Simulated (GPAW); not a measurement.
GaP (R-3m), treated twice.

Symmetry: R-3m, No. 166, trigonal system. The conventional cell has a = 3.886 Å, b = 3.886 Å, c = 19.292 Å, α = 90.00°, β = 90.00°, γ = 120.00°. Ga has 3 P at 2.40 Å and 1 Ga at 2.49 Å nearest. Nearest to P lie 1 P at 2.21 Å and 3 Ga at 2.40 Å. Farther neighbours are not listed.

```
Ga P
1.0
     1.94302    1.12180    6.43081
    -1.94302    1.12180    6.43081
     0.00000   -2.24360    6.43081
Ga P
2 2
Direct
  0.43537 0.43537 0.43537
  0.56463 0.56463 0.56463
  0.05739 0.05739 0.05739
  0.94261 0.94261 0.94261
```

The cell and positions are those that the Materials Project relaxed with its own functionals (PBE, PBE+U or r2SCAN), kept fixed. This is not the form that GaP usually takes at ambient conditions.

The first (GPAW, G0W0 on LDA, PAW, 4×4×4 mesh, 131 bands, screening to 78 eV, Godby-Needs plasmon pole) moved the gap on the mesh from 0.72 eV to 1.22 eV.

**Question.** What gap does the second give (GPAW, one-shot PBE0 on LDA, PAW, 4×4×4 mesh, static)?

2.12 eV, that is +0.90 eV from the first. A hybrid holds a fixed share of exchange, and no screening is computed.

Wall times in the study that this comes from, which may hold more runs than are used here (GPAW, GaP, 4 atoms, cutoff 450 eV), all on 4 MPI ranks of Arm Neoverse V1, shared host:

| run | level | k-mesh | bands | screening cutoff | frequencies | wall time |
| --- | --- | --- | --- | --- | --- | --- |
| SCF | LDA | 8×8×8 | – | – | – | 25 s |
| states at fixed density | LDA | 4×4×4 | 293 | – | – | 40 s |
| G0W0 | LDA | 4×4×4 | 131 | 78 eV | plasmon pole | 2.3 min |
| hybrid levels | PBE0 on LDA | 4×4×4 | – | – | – | 4.5 s |

Each time is that of one step. Some steps read the files of earlier runs, which need not all be listed here.

[Paths, hosts, dates, memory and timing lines, banners, echoed tables and standing remarks are left out of the program output.]

[Logs are printed without paths, hosts, clocks, repeated set-up lines and the standing remarks that a program may print on its own settings, such as how far it seeks lower states.]

[Runs of the session that timed out or met a known fault of the program may be left out.]

[Hosts, paths, dates, database ids (printed as entryN), source tags and the programs' standing remarks are cut or masked in the printed files.]
